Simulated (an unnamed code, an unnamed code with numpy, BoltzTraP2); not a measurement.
# Band extrema and thermoelectric coefficients of AgI, part 3 of 4

Wanted: the gap, valleys, effective masses and constant-relaxation-time transport of AgI.

unnamed code; DFT LDA, scalar-relativistic, plane waves, PAW.

So far, gap on the ground-state mesh (eV): step 2 (a first look on a coarse mesh) 1.05; step 3 (relaxing cell and atoms, k-mesh 8×8×8, smearing width 0.02 eV) 1.06; step 6 (k-mesh 8×8×8, smearing width 0.01 eV, other band count) 1.06.

The database entry behind the starting cell differs from later determinations by our own check (about 0.3 % short), so it need not match the best structure at ambient conditions.

## (7) Boltzmann transport at constant relaxation time

Boltzmann transport with one relaxation time: doping only moves the chemical potential, and τ drops out of the Seebeck and Hall coefficients.

This step: DFT LDA, scalar-relativistic, plane waves, PAW (unnamed code with numpy post-processing).

This step gave:

```yaml
hole_density_of_states_mass_at_300_k: 1.77 m_e, all valleys
electron_density_of_states_mass_at_300_k: 0.142 m_e, all valleys; rough where light
gap_used: 1.058 eV
```

Rigid bands, constant relaxation time; rows that the mesh does not resolve are left out; x, y and z agree. Transport, by row, the first 40 of 45 rows:

```
T (K)  doping (cm^-3, + holes)  mu - E_VBM (eV)  S x (uV/K)  sigma/tau x (1/(Ω m s))  kappa_e/tau x (W/(m K s))  S² sigma/tau x (W/(m K² s))  R_H, B along z (cm³/C)  Lorenz number (1e-8 V²/K²)  conductivity mass (m_e)  minority/majority carriers  mean S with tau ~ 1/DOS (uV/K)
  300                 -1.00e21            2.235       -10.4                  5.59e19                    4.11e14                       6.01e9                -0.00533                        2.45                    0.504                    1.70e-39                             4.6
  300                 -3.00e20            1.767       -15.7                  2.55e19                    1.86e14                       6.30e9                 -0.0202                        2.43                    0.331                    4.10e-31                            -1.4
  300                 -1.00e20            1.473         -26                  1.15e19                    8.30e13                       7.78e9                  -0.062                        2.41                    0.245                    1.10e-25                            -5.6
  300                 -3.00e19            1.272       -48.9                  4.40e18                    3.08e13                      1.05e10                  -0.208                        2.33                    0.192                    8.60e-22                           -18.6
  300                 -1.00e19            1.165       -89.8                  1.68e18                    1.09e13                      1.36e10                  -0.625                        2.16                    0.167                    1.60e-19                           -58.1
  300                 -1.00e18            1.056      -244.4                  1.85e17                    1.06e12                      1.11e10                   -6.29                        1.91                    0.152                    1.10e-16                            -192
  300                 -1.00e17           0.9912      -436.8                  1.88e16                    1.04e11                       3.59e9                   -62.8                        1.85                     0.15                    1.30e-14                          -380.9
  300                  1.00e17           0.1651       777.7                  4.00e15                    2.21e10                       2.42e9                    67.9                        1.84                    0.705                    1.40e-14                           723.5
  300                  1.00e18           0.1054       579.4                  4.00e16                    2.21e11                      1.34e10                    6.79                        1.84                    0.705                    1.30e-16                           525.3
  300                  3.00e18           0.0767         485                  1.20e17                    6.63e11                      2.82e10                    2.26                        1.84                    0.705                    1.50e-17                           431.3
  300                  1.00e19           0.0446       382.1                  4.00e17                    2.22e12                      5.84e10                   0.674                        1.85                    0.704                    1.30e-18                           329.7
  300                  3.00e19           0.0134       289.6                  1.20e18                    6.70e12                      1.01e11                   0.222                        1.85                    0.702                    1.30e-19                           240.8
  300                  1.00e20           -0.027       192.5                  4.04e18                    2.30e13                      1.50e11                  0.0642                         1.9                    0.697                    8.10e-21                           152.6
  300                  3.00e20          -0.0803       113.4                  1.21e19                    7.45e13                      1.56e11                  0.0204                        2.05                    0.699                    3.40e-22                            83.4
  300                  1.00e21          -0.1878          55                  3.83e19                    2.65e14                      1.16e11                 0.00571                        2.31                    0.735                    1.60e-24                            33.6
  600                 -3.00e20             1.76       -31.3                  2.53e19                    3.65e14                      2.48e10                 -0.0203                         2.4                    0.334                    9.80e-16                            -2.3
  600                 -1.00e20            1.464       -51.8                  1.13e19                    1.58e14                      3.03e10                 -0.0625                        2.33                     0.25                    9.10e-13                           -11.4
  600                 -3.00e19            1.257       -94.8                  4.22e18                    5.48e13                      3.80e10                   -0.21                        2.16                      0.2                    1.60e-10                           -47.1
  600                 -1.00e19            1.141      -158.3                  1.57e18                    1.88e13                      3.94e10                  -0.632                        1.99                    0.179                     4.70e-9                          -108.1
  600                 -3.00e18            1.053      -247.4                  4.96e17                    5.62e12                      3.04e10                   -2.11                        1.89                     0.17                     8.50e-8                          -192.1
  600                 -1.00e18           0.9885      -337.4                  1.68e17                    1.87e12                      1.91e10                   -6.34                        1.85                    0.168                     8.90e-7                          -279.9
  600                 -1.00e17           0.8658      -533.5                  1.69e16                    1.87e11                       4.82e9                   -63.4                        1.84                    0.166                     9.60e-5                            -475
  600                  1.00e17           0.3874       862.9                  3.96e15                    4.72e10                       2.95e9                    61.7                        1.99                    0.712                     9.70e-5                           777.7
  600                  1.00e18           0.2682       665.4                  3.96e16                    4.25e11                      1.75e10                    6.18                        1.79                    0.712                     9.60e-7                           617.6
  600                  3.00e18           0.2112       570.8                  1.19e17                    1.27e12                      3.87e10                    2.06                        1.79                    0.712                     1.10e-7                           523.5
  600                  1.00e19           0.1483       467.3                  3.96e17                    4.25e12                      8.64e10                   0.617                        1.79                    0.712                     9.50e-9                           420.3
  600                  3.00e19           0.0896       373.3                  1.19e18                    1.28e13                      1.65e11                   0.205                         1.8                    0.713                     1.00e-9                             327
  600                  1.00e20           0.0208         272                  3.95e18                    4.33e13                      2.92e11                  0.0609                        1.83                    0.714                    8.10e-11                           227.8
  600                  3.00e20          -0.0543       184.3                  1.17e19                    1.35e14                      3.99e11                  0.0198                        1.91                     0.72                    6.30e-12                           143.8
  600                  1.00e21          -0.1761       103.5                  3.76e19                    4.77e14                      4.03e11                 0.00565                        2.11                    0.749                    1.80e-13                              69
  900                 -3.00e20            1.749       -47.1                  2.49e19                    5.30e14                      5.54e10                 -0.0204                        2.36                    0.339                    1.80e-10                            -3.8
  900                 -1.00e20            1.448       -77.3                  1.10e19                    2.21e14                      6.56e10                 -0.0631                        2.24                    0.257                     2.60e-8                           -22.4
  900                 -3.00e19            1.233      -134.8                  4.00e18                    7.40e13                      7.27e10                  -0.213                        2.05                    0.211                     1.40e-6                           -75.1
  900                 -1.00e19              1.1      -208.9                  1.46e18                    2.53e13                      6.35e10                   -0.64                        1.93                    0.194                     2.40e-5                          -148.2
  900                 -3.00e18            0.988      -303.7                  4.54e17                    7.71e12                      4.18e10                   -2.13                        1.89                    0.186                     3.30e-4                          -241.5
  900                 -1.00e18           0.8973      -394.3                  1.54e17                    2.84e12                      2.39e10                   -6.38                        2.05                    0.184                      0.0032                          -332.6
  900                 -1.00e17           0.7341      -493.3                  2.04e16                    2.57e12                       4.98e9                   -45.2                          14                        -                        0.21                          -507.7
  900                  1.00e17           0.6126         164                  8.93e15                    5.27e12                       2.40e8                   -36.5                        65.5                        -                        0.21                          -603.7
  900                  1.00e18            0.452       695.9                  3.90e16                    1.80e12                      1.89e10                    5.41                        5.14                    0.724                      0.0033                           126.5
  900                  3.00e18           0.3668       620.2                  1.15e17                    2.26e12                      4.44e10                    1.95                        2.18                    0.733                     3.70e-4                           484.7
```

Mean of the diagonal. The Seebeck coefficient by p-type doping:

```
p-type doping (cm^-3)  300 K (μV/K)  600 K (μV/K)  900 K (μV/K)
               1.0e17           778           863           164
               1.0e18           579           665           696
               3.0e18           485           571           620
               1.0e19           382           467           519
               3.0e19           290           373           425
               1.0e20           192           272           323
               3.0e20           113           184           232
               1.0e21            55           104           143
```

The density of states by energy, zero at the valence-band maximum; read off at these points:

```
energy (eV)  density of states (states/eV/cell)
       -1.5                                2.50
       -1.4                                2.45
       -1.3                                2.43
       -1.2                                2.40
       -1.1                                2.29
       -1.0                                2.40
       -0.9                                2.30
       -0.8                                1.93
       -0.7                                1.50
       -0.6                                1.25
       -0.5                                1.04
       -0.4                               0.878
       -0.3                               0.684
       -0.2                               0.529
       -0.1                               0.343
        0.0                               0.033
        0.1                                   0
        0.2                                   0
        0.3                                   0
        0.4                                   0
        0.5                                   0
        0.6                                   0
        0.7                                   0
        0.8                                   0
        0.9                                   0
        1.0                                   0
        1.1                               0.004
        1.2                             0.00700
        1.3                               0.016
        1.4                              0.0220
        1.5                               0.035
        1.6                               0.049
        1.7                               0.054
        1.8                               0.064
        1.9                              0.0980
        2.0                                0.08
        2.1                               0.113
        2.2                               0.155
        2.3                               0.188
        2.4                               0.176
        2.5                               0.293
```

The hot, lightly doped rows show conduction by both carriers. Its onset is set by the gap, which a semilocal level does not get right.

Settings: bands on 18×18×18 points, 1247 star functions (5 a point), sums on 108×108×108; no shift of the gap.

The thermal density-of-states mass of electrons, 0.14 mₑ, agrees with 0.13 mₑ from the curvature and the valley count.

Measured cost of this study's runs, whether or not they are used above (AgI, 2 atoms), all on 2 threads of Arm Neoverse V2, shared host:

| program | run | level | k-mesh | cutoff | dense mesh | runs | wall time |
| --- | --- | --- | --- | --- | --- | --- | --- |
| unnamed code | SCF | LDA | 6×6×6 | 420 eV | – | 2 | 1.1 to 2.8 s each |
| unnamed code | cell relaxation | LDA | 8×8×8 | 420 eV | – | 2 | 4.3 to 11 s each |
| unnamed code | SCF, dense-mesh levels and bands, from a saved state | LDA | 8×8×8 | 420 eV | 18×18×18 | 1 | 14 s |
| unnamed code | SCF and states at listed k-points, from a saved state | LDA | 8×8×8 | 420 eV | – | 1 | 7.4 s |
| BoltzTraP2 | BoltzTraP2 interpolation and integration | LDA | – | – | 18×18×18 | 1 | 4.5 s |
| unnamed code | SCF and states at listed k-points | LDA | 6×6×6 | 420 eV | – | 4 | 1.7 to 2.9 s each |
| unnamed code | SCF (altered settings) | LDA | 6×6×6 | 420 eV | – | 1 | 1.5 s |
| unnamed code | relaxation of atoms and states at listed k-points | LDA | 6×6×6 | 420 eV | – | 2 | 7 to 7.4 s each |
| unnamed code | relaxation of atoms | LDA | 6×6×6 | 420 eV | – | 1 | 5.9 s |
| unnamed code | DFPT phonons | LDA | 8×8×8 | 420 eV | – | 1 | 57 s |
| unnamed code | SCF | PBE, spin-orbit | 8×8×8 | 420 eV | – | 2 | 13 to 14 s each |
| unnamed code | SCF, dense-mesh levels and bands, from a saved state | PBE, spin-orbit | 8×8×8 | 420 eV | 16×16×16 | 1 | 69 s |
| unnamed code | SCF and states at listed k-points, from a saved state | PBE, spin-orbit | 8×8×8 | 420 eV | – | 1 | 44 s |
| BoltzTraP2 | BoltzTraP2 interpolation and integration | PBE, spin-orbit | – | – | 16×16×16 | 1 | 3.9 s |
| unnamed code | SCF | PBE | 8×8×8 | 960 eV | – | 1 | 4.4 s |
| unnamed code | SCF, dense-mesh levels and bands, from a saved state | PBE | 8×8×8 | 960 eV | 18×18×18 | 1 | 33 s |
| unnamed code | SCF and states at listed k-points, from a saved state | PBE | 8×8×8 | 960 eV | – | 1 | 18 s |
| BoltzTraP2 | BoltzTraP2 interpolation and integration | PBE | – | – | 18×18×18 | 1 | 3.9 s |

[end of part 3 of 4]

[Launcher and loader lines and one remark on files are left out of these logs.]

[Logs are printed without paths, hosts, clocks, repeated set-up lines and the standing remarks that a program may print on its own settings, such as how far it seeks lower states.]

[Hosts, paths, dates, database ids (printed as entryN), source tags and the programs' standing remarks are cut or masked in the printed files.]
